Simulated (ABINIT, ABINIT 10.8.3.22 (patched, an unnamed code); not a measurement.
## Quasiparticle gap of RbH (Fm-3m) in ABINIT

How does a plane-wave GW calculation on RbH (Fm-3m) run from the first input to the gap?

Main program and level: ABINIT 10.8.3.22 (patched build); LDA and many-body steps on it, plane waves.

Report form: the programs' logs are mostly left out.

The database entry behind the starting cell differs from later determinations by our own check (0.1 to 0.3 % short, probably kX units), so it need not match the best structure at ambient conditions.

## Step 1: Set-up

It takes space group Fm-3m (No. 225, cubic). The conventional cell has a = 6.037 Å, b = 6.037 Å, c = 6.037 Å, α = 90.00°, β = 90.00°, γ = 90.00°. Nearest to Rb lie 6 H at 3.02 Å. Nearest to H lie 6 Rb at 3.02 Å. Farther neighbours are not listed.

The cell and positions come from the Crystallography Open Database and are kept as given unless a step says otherwise.

## Step 2: Ground state

This step: ABINIT 10.8.3.22 (patched build); DFT, LDA, plane waves, norm-conserving pseudopotentials.

The ground-state density comes first.

File run.abi:

```
acell 3*1.0 Angstrom
rprim 
  0.000000000000 3.018500000000 3.018500000000
  3.018500000000 0.000000000000 3.018500000000
  3.018500000000 3.018500000000 0.000000000000
ntypat 2
znucl 37 1
natom 2
typat 1 2
xred 
  0.000000000000 0.000000000000 0.000000000000
  0.500000000000 0.500000000000 0.500000000000
pp_dirpath "pseudos"
pseudos "Rb.upf, H.upf"
ecut 31
ngkpt 6 6 6
nshiftk 1
shiftk 0 0 0
kptopt 1
chksymbreak 0
nband 10
occopt 1
tolvrs 1e-10
nstep 60
prtwf 0
optforces 0
optstress 0
indata_prefix "in"
outdata_prefix "out"
tmpdata_prefix "tmp"
```

Run with:

```sh
abinit run.abi > log
```

The job ended after 15 s (1 MPI rank of Arm Neoverse V1, shared host; peak memory 0.08 GiB).

Numbers from this step:

- total energy: -753.6423 eV
- gap: 2.536 eV
- k of the valence top: 0.5, 0, 0
- k of the conduction bottom: 0.5, 0, 0
- least direct gap: 2.536 eV

The gap is direct, at (0.500, 0.000, 0.000).

## Step 3: Bands along the symmetry lines

The cheap functional maps the bands first; the places of the edges decide which points the dearer methods must see.

File run.abi:

```
acell 3*1.0 Angstrom
rprim 
  0.000000000000 3.018500000000 3.018500000000
  3.018500000000 0.000000000000 3.018500000000
  3.018500000000 3.018500000000 0.000000000000
ntypat 2
znucl 37 1
natom 2
typat 1 2
xred 
  0.000000000000 0.000000000000 0.000000000000
  0.500000000000 0.500000000000 0.500000000000
pp_dirpath "pseudos"
pseudos "Rb.upf, H.upf"
ecut 31
iscf -2
irdden 1
kptopt 0
nkpt 50
kpt 
  0.00000000 0.00000000 0.00000000
  0.06250000 0.00000000 0.06250000
  0.12500000 0.00000000 0.12500000
  0.18750000 0.00000000 0.18750000
  0.25000000 0.00000000 0.25000000
  0.31250000 0.00000000 0.31250000
  0.37500000 0.00000000 0.37500000
  0.43750000 0.00000000 0.43750000
  0.50000000 0.00000000 0.50000000
  0.51562500 0.03125000 0.51562500
  0.53125000 0.06250000 0.53125000
  0.54687500 0.09375000 0.54687500
  0.56250000 0.12500000 0.56250000
  0.57812500 0.15625000 0.57812500
  0.59375000 0.18750000 0.59375000
  0.60937500 0.21875000 0.60937500
  0.62500000 0.25000000 0.62500000
  0.37500000 0.37500000 0.75000000
  0.32812500 0.32812500 0.65625000
  0.28125000 0.28125000 0.56250000
  0.23437500 0.23437500 0.46875000
  0.18750000 0.18750000 0.37500000
  0.14062500 0.14062500 0.28125000
  0.09375000 0.09375000 0.18750000
  0.04687500 0.04687500 0.09375000
  0.00000000 0.00000000 0.00000000
  0.06250000 0.06250000 0.06250000
  0.12500000 0.12500000 0.12500000
  0.18750000 0.18750000 0.18750000
  0.25000000 0.25000000 0.25000000
  0.31250000 0.31250000 0.31250000
  0.37500000 0.37500000 0.37500000
  0.43750000 0.43750000 0.43750000
  0.50000000 0.50000000 0.50000000
  0.50000000 0.46875000 0.53125000
  0.50000000 0.43750000 0.56250000
  0.50000000 0.40625000 0.59375000
  0.50000000 0.37500000 0.62500000
  0.50000000 0.34375000 0.65625000
  0.50000000 0.31250000 0.68750000
  0.50000000 0.28125000 0.71875000
  0.50000000 0.25000000 0.75000000
  0.50000000 0.21875000 0.71875000
  0.50000000 0.18750000 0.68750000
  0.50000000 0.15625000 0.65625000
  0.50000000 0.12500000 0.62500000
  0.50000000 0.09375000 0.59375000
  0.50000000 0.06250000 0.56250000
  0.50000000 0.03125000 0.53125000
  0.50000000 0.00000000 0.50000000
istwfk *1
nband 12
nbdbuf 2
tolwfr 1e-08
nstep 40
prtwf 0
prtvol 0
indata_prefix "in"
outdata_prefix "out"
tmpdata_prefix "tmp"
```

Run with:

```sh
abinit run.abi > log
```

Wall time 28 s (1 MPI rank); peak memory 0.09 GiB.

Numbers from this step:

* gap: 2.536 eV
* k of the valence top: 0.5, 0.5, 0.5
* k of the conduction bottom: 0.5, 0.5, 0.5
* least direct gap: 2.536 eV

The gap is 2.536 eV, as in the run before at this level.

Electronic bands along the path, in eV, zero at the top of the highest filled band; v1 is the highest filled band, c1 the lowest empty one:

```tsv
point	v4	v3	v2	v1	c1	c2	c3	c4
Γ	-10.02	-10.02	-10.02	-2.00	6.54	6.59	6.59	6.59
halfway	-10.28	-10.11	-10.11	-1.10	4.71	5.09	7.18	7.18
X	-10.47	-10.19	-10.19	-0.77	4.23	5.07	8.66	8.66
halfway	-10.45	-10.23	-10.18	-0.67	4.26	4.99	7.70	8.05
U	-10.39	-10.31	-10.15	-0.45	4.08	4.83	7.29	7.49
jump to K	-10.39	-10.31	-10.15	-0.45	4.08	4.83	7.29	7.49
halfway	-10.33	-10.14	-10.05	-0.87	4.24	5.07	6.80	7.49
Γ	-10.02	-10.02	-10.02	-2.00	6.54	6.59	6.59	6.59
halfway	-10.29	-10.05	-10.05	-1.16	4.32	6.56	6.56	6.70
L	-10.54	-10.08	-10.08	0.00	2.54	6.02	6.02	7.68
halfway	-10.46	-10.21	-10.12	-0.21	3.31	5.10	6.48	8.80
W	-10.33	-10.33	-10.21	-0.41	4.60	4.60	5.89	9.75
halfway	-10.43	-10.23	-10.20	-0.60	4.33	4.92	6.77	8.99
X	-10.47	-10.19	-10.19	-0.77	4.23	5.07	8.66	8.66
```

## Step 4: Empty states on the mesh, 4×4×4 mesh, 141 bands

The sums over transitions need many empty states on a uniform mesh; this step solves for them.

File run.abi:

```
acell 3*1.0 Angstrom
rprim 
  0.000000000000 3.018500000000 3.018500000000
  3.018500000000 0.000000000000 3.018500000000
  3.018500000000 3.018500000000 0.000000000000
ntypat 2
znucl 37 1
natom 2
typat 1 2
xred 
  0.000000000000 0.000000000000 0.000000000000
  0.500000000000 0.500000000000 0.500000000000
pp_dirpath "pseudos"
pseudos "Rb.upf, H.upf"
ecut 31
ngkpt 4 4 4
nshiftk 1
shiftk 0 0 0
kptopt 1
chksymbreak 0
iscf -2
irdden 1
istwfk *1
nband 141
nbdbuf 12
tolwfr 1e-09
nstep 60
prtvol 0
indata_prefix "in"
outdata_prefix "out"
tmpdata_prefix "tmp"
```

Run with:

```sh
abinit run.abi > log
```

It took 99 s on 1 MPI rank; peak memory 0.12 GiB.

This step gave:

* gap: 2.536 eV
* k of the valence top: 0.5, 0, 0
* k of the conduction bottom: 0.5, 0, 0
* least direct gap: 2.536 eV
* k points computed: 8
* lowest point of the top converged band, above the valence top: 92.3685 eV

On this mesh the gap is 2.536 eV.

## Step 5: Screening, 4×4×4 mesh, 129 bands, screening to 176.9 eV

The RPA dielectric matrix is built and inverted for each q.

This step: RPA screening on LDA, plane waves, norm-conserving pseudopotentials.

Changes to run.abi since step 4:

```diff
@@ -20,10 +20,11 @@
 chksymbreak 0
-iscf -2
-irdden 1
 istwfk *1
-nband 141
-nbdbuf 12
-tolwfr 1e-09
-nstep 60
-prtvol 0
+occopt 1
+irdwfk 1
+optdriver 3
+nband 129
+ecuteps 6.5
+inclvkb 2
+awtr 1
+symchi 1
 indata_prefix "in"
```

Run with:

```sh
abinit run.abi > log
```

It took 59 s on 1 MPI rank; peak memory 0.55 GiB.

This step gave:

```
ε∞ with local fields, on this mesh, along the program's q direction : 2.901
the same without local fields                                       : 3.319
plasma frequency                                                    : 15.83 eV
plane waves in the screening matrix                                 : 283
```

Local fields lower ε∞ by 13 %.

## Step 6: Self-energy, 4×4×4 mesh, 129 bands, screening to 176.9 eV

The self-energy is evaluated for the states that the input lists, and the levels follow from it, in one-shot runs by the linearised quasiparticle equation.

This step: G0W0 on LDA, plane waves, norm-conserving pseudopotentials.

Changes to run.abi since step 5:

```diff
@@ -23,8 +23,17 @@
 irdwfk 1
-optdriver 3
+optdriver 4
 nband 129
+gwcalctyp 0
+ecutsigx 31
+symsigma 1
+nkptgw 2
+kptgw 
+  0.5000000000 0.0000000000 0.0000000000
+  0.0000000000 0.0000000000 0.0000000000
+bdgw 
+  3 8
+  2 9
 ecuteps 6.5
-inclvkb 2
-awtr 1
-symchi 1
+irdscr 1
+ppmodel 1
 indata_prefix "in"
```

Run with:

```sh
abinit run.abi > log
```

Run time: 73 s. Hardware: 1 MPI rank; peak memory 0.59 GiB.

This step gave:

```yaml
g0w0_gap_on_the_points_computed: 5.102 eV
starting_gap_on_the_mesh: 2.536 eV
k_of_the_valence_top: 0.5, 0, 0
k_of_the_conduction_bottom: 0.5, 0, 0
z_at_the_valence_top: 0.78
z_at_the_conduction_bottom: 0.835
least_direct_g0w0_gap_on_the_computed_points: 5.102 eV
```

The gap on the mesh goes from 2.54 eV to 5.10 eV, a correction of +2.57 eV.

Limits: finite bands, cutoff and mesh; no spin-orbit coupling. v1 is the top filled band, c1 the lowest empty one. Levels before and after the correction, in eV, zero at the valence-band top of each column:

```tsv
	conduction bottom	valence top
Kohn-Sham	2.54	0.00
G0W0	5.10	0.00
```

```tsv
	level	energy (eV)
Kohn-Sham	(0.5 0 0) v3-v2	-10.079
Kohn-Sham	(0.5 0 0) v1	0.000
Kohn-Sham	(0.5 0 0) c1	2.536
Kohn-Sham	(0.5 0 0) c2-c3	6.023
G0W0	(0.5 0 0) v3-v2	-10.719
G0W0	(0.5 0 0) v1	0.000
G0W0	(0.5 0 0) c1	5.102
G0W0	(0.5 0 0) c2-c3	8.996
```

## Step 7: Where the time went

Times are wall times on 1 MPI rank of Arm Neoverse V1, shared host, good to a factor of about two.

```tsv
step	time	share	memory (GiB)
ground state	15 s	6 %	0.08
bands along the symmetry lines	28 s	10 %	0.09
empty states on the mesh	99 s	36 %	0.12
screening	59 s	22 %	0.55
self-energy	73 s	27 %	0.59
```

## Step 8: What came out

```yaml
lda_gap: 2.54 eV, direct
g0w0_gap_on_the_mesh: 5.10 eV
gw_settings: 4×4×4 mesh, 129 bands, screening to 176.9 eV, Godby-Needs plasmon pole
known_limits: not at the basis limit; no spin-orbit coupling
```

G0W0 moves the gap on the mesh from 2.54 eV to 5.10 eV (+2.57 eV), with Z of 0.78 and 0.83 at the edges. Local fields lower the RPA ε∞ on this mesh from 3.32 to 2.90. Only 2 of the mesh's irreducible points were corrected, so a valley elsewhere could overtake. Bands and cutoff are finite, so the gap is not at the basis limit. The miss can reach some tenths of an eV and take either sign; the mesh is an error of its own. In the G0W0 run levels were corrected at 2 k points alone, so a gap called «on the mesh» is the least over those, and an edge elsewhere would be missed. The many-body steps are scalar-relativistic: spin-orbit coupling is not in them.

[Paths, hosts, dates, memory and timing lines, banners, echoed tables and standing remarks are left out of the program output.]

[Logs are printed without paths, hosts, clocks, repeated set-up lines and the standing remarks that a program may print on its own settings, such as how far it seeks lower states.]

[Runs of the session that timed out or met a known fault of the program may be left out.]

[Hosts, paths, dates, database ids (printed as entryN), source tags and the programs' standing remarks are cut or masked in the printed files.]

[G0W0 gaps are taken among the corrected bands and points alone; a level outside them can change the order at an edge.]

[Where the unnamed code stands beside ABINIT at settings called matched, ABINIT's density can come from a denser mesh and the files from another edition; pairs whose starting gaps differed by over 0.03 eV were left out, so agreement reads better than it is.]
